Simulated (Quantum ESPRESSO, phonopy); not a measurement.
# Transverse optical mode of LiF against volume: power law or soft-mode law

When a crystal is compressed its vibrations usually stiffen, and the rate at which they do so enters thermal expansion and the reading of infrared spectra under pressure. With the macroscopic electric field left out, rock-salt LiF has a single optical mode at the zone centre, threefold degenerate, in which the Li and F sublattices move against each other. Its frequency is known at five volumes. We ask what Grüneisen parameter a power law draws from them, what a soft-mode law draws, and which of the two better predicts a sixth volume, 1.03 V₀, kept out of both fits.

## The power law

The mode Grüneisen parameter is defined by

$$\gamma=-\frac{d\ln\omega}{d\ln V}.$$

The first law assumes that $\gamma$ is constant. Integration from $V_0$ to $V$ then gives

$$\int_{\omega_0}^{\omega}\frac{d\omega'}{\omega'}=-\gamma\int_{V_0}^{V}\frac{dV'}{V'},\qquad \omega=\omega_0\left(\frac{V}{V_0}\right)^{-\gamma}.$$

With $X=100\ln(V/V_0)$ and $Y=100\ln(\omega/\omega_0)$ this is a straight line of slope $-\gamma$. We fit $Y=a+bX$, leaving $a$ free so that the row at $V_0$ counts no more than the others. Setting the derivatives of $\sum(Y-a-bX)^2$ with respect to $a$ and $b$ to zero gives

$$a=\bar Y-b\bar X,\qquad b=\frac{S_{xy}}{S_{xx}},$$

where $S_{xx}=\sum(X-\bar X)^2$ and $S_{xy}=\sum(X-\bar X)(Y-\bar Y)$.

## The soft-mode law

The square of the frequency is a force constant over the reduced mass $\mu$. In an ionic crystal the short-range repulsion supplies a restoring term $K_s$, and the long-range electric forces subtract a term $K_l$. The second law assumes that $K_s$ falls linearly with $v=V/V_0$ and that $K_l$ stays fixed:

$$\mu\omega^2=K_s(V_0)-K'(v-1)-K_l.$$

Let $\Omega$ be this law's own frequency at $V_0$. Since $\gamma=-\tfrac12\,d\ln\omega^2/d\ln V$, its value at $V_0$ is $\gamma_0=K'/(2\mu\Omega^2)$, and we reach Cochran's form

$$\omega^2=\Omega^2\left[1-2\gamma_0(v-1)\right],\qquad v_c=1+\frac{1}{2\gamma_0},$$

with $v_c$ the volume ratio at which the frequency vanishes. At any other volume

$$\gamma(v)=\frac{\gamma_0v}{1-2\gamma_0(v-1)}=\frac{v}{2(v_c-v)},\qquad \frac{d\gamma}{d\ln V}=\gamma(1+2\gamma).$$

To second order, both laws are contained in

$$\ln\frac{\omega}{\omega(V_0)}=-\gamma_0\ln v-\frac12\left(\frac{d\gamma}{d\ln V}\right)_{V_0}(\ln v)^2.$$

The power law has no quadratic term; the soft-mode law has one with $d\gamma/d\ln V=\gamma_0(1+2\gamma_0)$. The curvature of the data therefore tells where the real mode stands.

## The fit for LiF

The frequencies are computed in the local density approximation (LDA), harmonically and for a static lattice. The macroscopic field is left out, so the mode is the transverse one.

| quantity | symbol | value | unit | origin |
| --- | --- | --- | --- | --- |
| withheld volume over V₀ | $v^*$ | 1.03 | – | setting of the series |
| frequency at V₀ | $\omega_0$ | 343.56 | cm⁻¹ | computed [1] |
| frequency at 0.97 V₀ (first fitted row) | $\omega_a$ | 371.02 | cm⁻¹ | computed [1] |
| frequency at 1.05 V₀ (last fitted row) | $\omega_b$ | 300.27 | cm⁻¹ | computed [1] |

[1] Computed: Quantum ESPRESSO runs, post-processed by phonopy 4.10.0, DFT LDA, scalar-relativistic, plane waves, GBRV ultrasoft pseudopotentials.

Fitted rows; u = X less its mean, w = Y less its mean; the sums of the last two columns are S_xx and S_xy (computed: Quantum ESPRESSO runs, post-processed by phonopy 4.10.0, DFT LDA, scalar-relativistic, plane waves, GBRV ultrasoft pseudopotentials):

| V/V₀ | ω (cm⁻¹) | P (GPa) | X | Y | u | w | u² | u·w |
| --- | --- | --- | --- | --- | --- | --- | --- | --- |
| 0.97 | 371.02 | 2.81 | −3.046 | 7.689 | −3.4082 | 8.8488 | 11.616 | −30.158 |
| 0.985 | 357.28 | 1.35 | −1.511 | 3.916 | −1.8732 | 5.0758 | 3.509 | −9.508 |
| 1 | 343.56 | −0.01 | 0.000 | 0.000 | −0.3622 | 1.1598 | 0.131 | −0.420 |
| 1.015 | 330.30 | −1.26 | 1.489 | −3.936 | 1.1268 | −2.7762 | 1.270 | −3.128 |
| 1.05 | 300.27 | −3.83 | 4.879 | −13.468 | 4.5168 | −12.3082 | 20.401 | −55.594 |
| sum |  |  | 1.811 | −5.799 |  |  | 36.927 | −98.808 |
| mean |  |  | 0.3622 | −1.1598 |  |  |  |  |

The sums in the table give

$$b=\frac{-98.808}{36.927}=-2.676,\qquad \gamma=2.68,$$

$$a=-1.1598-(-2.676)(0.3622)=-0.1906.$$

Residuals of the line, Y less (intercept + slope × X) (arithmetic):

| X | Y | line | residual |
| --- | --- | --- | --- |
| −3.046 | 7.689 | 7.9605 | −0.2715 |
| −1.511 | 3.916 | 3.8528 | 0.0632 |
| 0.000 | 0.000 | −0.1906 | 0.1906 |
| 1.489 | −3.936 | −4.1752 | 0.2392 |
| 4.879 | −13.468 | −13.2468 | −0.2212 |

Squaring the residuals, adding them, dividing by $n-2=3$ and taking the root gives a scatter $s=0.27$, in per cent of the frequency.

The residuals have a pattern: negative at both ends, positive between. Between the first two rows $Y$ falls by about 3.8 while $X$ rises by about 1.5, so $\gamma\approx2.5$ there; between the last two $Y$ falls by about 9.5 while $X$ rises by about 3.4, so $\gamma\approx2.8$. A rise of 0.3 over a step of about 0.05 in $\ln V$ means $d\gamma/d\ln V$ of roughly 6.

At the withheld volume $X^*=100\ln1.03=2.956$, and

$$\omega^*_{\rm pow}=343.56\,\exp\!\left(\frac{-0.1906-2.676\times2.956}{100}\right)=316.83\ \text{cm}^{-1}.$$

If the deviations were independent and of equal size, those of the new row, the mean and the slope would add in squares:

$$\sigma_{\rm pred}=s\sqrt{1+\frac1n+\frac{(X^*-\bar X)^2}{S_{xx}}}=0.27\sqrt{1+\frac15+\frac{2.594^2}{36.927}}=0.32\ \text{per cent}.$$

The calculations are deterministic and the residuals systematic, so this is a yardstick and not a probability.

## The rival's numbers

We fix the two constants of the soft-mode law by the first and last fitted rows. The slope of $\omega^2$ against $v$ is

$$c=\frac{300.27^2-371.02^2}{1.05-0.97}=-5.937\times10^{5}\ \text{cm}^{-2},$$

and hence

$$\omega^*_{\rm soft}=\sqrt{300.27^2+c\,(1.03-1.05)}=319.43\ \text{cm}^{-1},$$

$$v_c=1.05-\frac{300.27^2}{c}=1.20.$$

The Grüneisen parameter at $V_0$ follows as $\gamma_0=1/[2(1.20-1)]=2.5$. It is not constant: $v/[2(v_c-v)]$ runs from 2.1 at 0.97 V₀ to 3.5 at 1.05 V₀. The rate at $V_0$ is $2.5\times6=15$, more than twice that of the computed mode. The volume $v_c$ is a far extrapolation that measures how fast the force constant falls; it does not forecast an instability of LiF.

## From volume to pressure

With $B_0=-dP/d\ln V$, the chain rule gives $d\omega/dP=\gamma\omega_0/B_0$. The pressures on either side of $V_0$ yield

$$B_0=-\frac{-1.26-1.35}{\ln(1.015/0.985)}=87.0\ \text{GPa},$$

$$\frac{d\omega}{dP}=\frac{2.68\times343.56}{87.0}=10.6\ \text{cm}^{-1}/\text{GPa}.$$

## The withheld volume

The reference is a full calculation at 1.03 V₀ by the same method, so the comparison tests the two laws and not LDA.

| quantity | this estimate | held against | unit | estimate less reference |
| --- | --- | --- | --- | --- |
| frequency at 1.03 V₀, power law | 316.83 | 317.33 (a) | cm⁻¹ | −0.50 (−0.2 %) |
| the same, soft-mode law | 319.43 | 317.33 (a) | cm⁻¹ | +2.1 (+0.7 %) |

(a) Full calculation of the withheld volume, by Quantum ESPRESSO runs, post-processed by phonopy 4.10.0, DFT LDA, scalar-relativistic, plane waves, GBRV ultrasoft pseudopotentials.

The power law comes closer, and its miss is within the yardstick of 0.32 per cent. That is a mild test. The residual changes sign between the neighbouring rows at 1.015 and 1.05 V₀, so the fitted line must cross the computed curve between them and cannot be far from it.

The contest is also uneven, since the power law was fitted to five rows and its rival to two. Drawn through the same two end rows, the power law would lie lower by a little over 0.2 per cent, as the end residuals show, and would miss by about −0.4 per cent. It still wins, but by less than a factor of two.

The signs of the misses follow from the curvature. Between fixed ends, a law whose $\gamma$ rises faster with volume bows higher. The computed mode, with its rate of roughly 6, lies between 0 and 15, and its frequency lies between the two predictions. A plausible reason is that the subtraction of $K_l$ makes $\gamma$ grow as the crystal expands, as Cochran's form says, while the repulsion flattens out with distance instead of falling linearly, which weakens the effect.

## Use in a pressure experiment

Suppose a far-infrared measurement on a thin LiF film is planned up to 2 GPa. The coefficient predicts an upward shift of about 20 cm⁻¹, to be added to the measured zero-pressure frequency and not to the computed one. LDA overbinds and makes the cell too small, and each per cent of missing volume raises the computed frequency by about 2.7 per cent.

The coefficient probably errs the other way. In a larger cell $\omega$ is lower, but the bulk modulus is lower by a greater fraction and $\gamma$ is higher. The fitted rows show the result: the frequency changes by about 9.4 cm⁻¹ per GPa between the two smallest volumes and by about 12 between the two largest. The true shift is therefore likely to be somewhat larger than the predicted one. That is tolerable for choosing a spectral window and for recognising the line. It is too much for using the line as a pressure gauge, which needs a measured calibration.

The choice of law matters less here: with γ at V₀ of 2.5 instead of 2.68, the shift at 2 GPa changes by only one or two cm⁻¹. For expansion well beyond 1.05 V₀ they part quickly, and neither should be used without further computed volumes. On heating, moreover, both give only the shift that comes through the volume, not the one that anharmonicity causes at fixed volume.

Wall times in the study that this comes from, which may hold more runs than are used here (Quantum ESPRESSO's pw.x, LDA, LiF, 2 atoms, cutoff 45 Ry), all on 8 MPI ranks of Arm Neoverse V2, shared host:

| run | k-mesh | runs | wall time |
| --- | --- | --- | --- |
| cell relaxation | 10×10×10 | 1 | 2.9 s |
| SCF | 12×12×12 | 6 | 1.3 s each |

[Starting structures of one or more of these runs were taken from the Crystallography Open Database.]

[This study's Quantum ESPRESSO runs used version 7.5.]
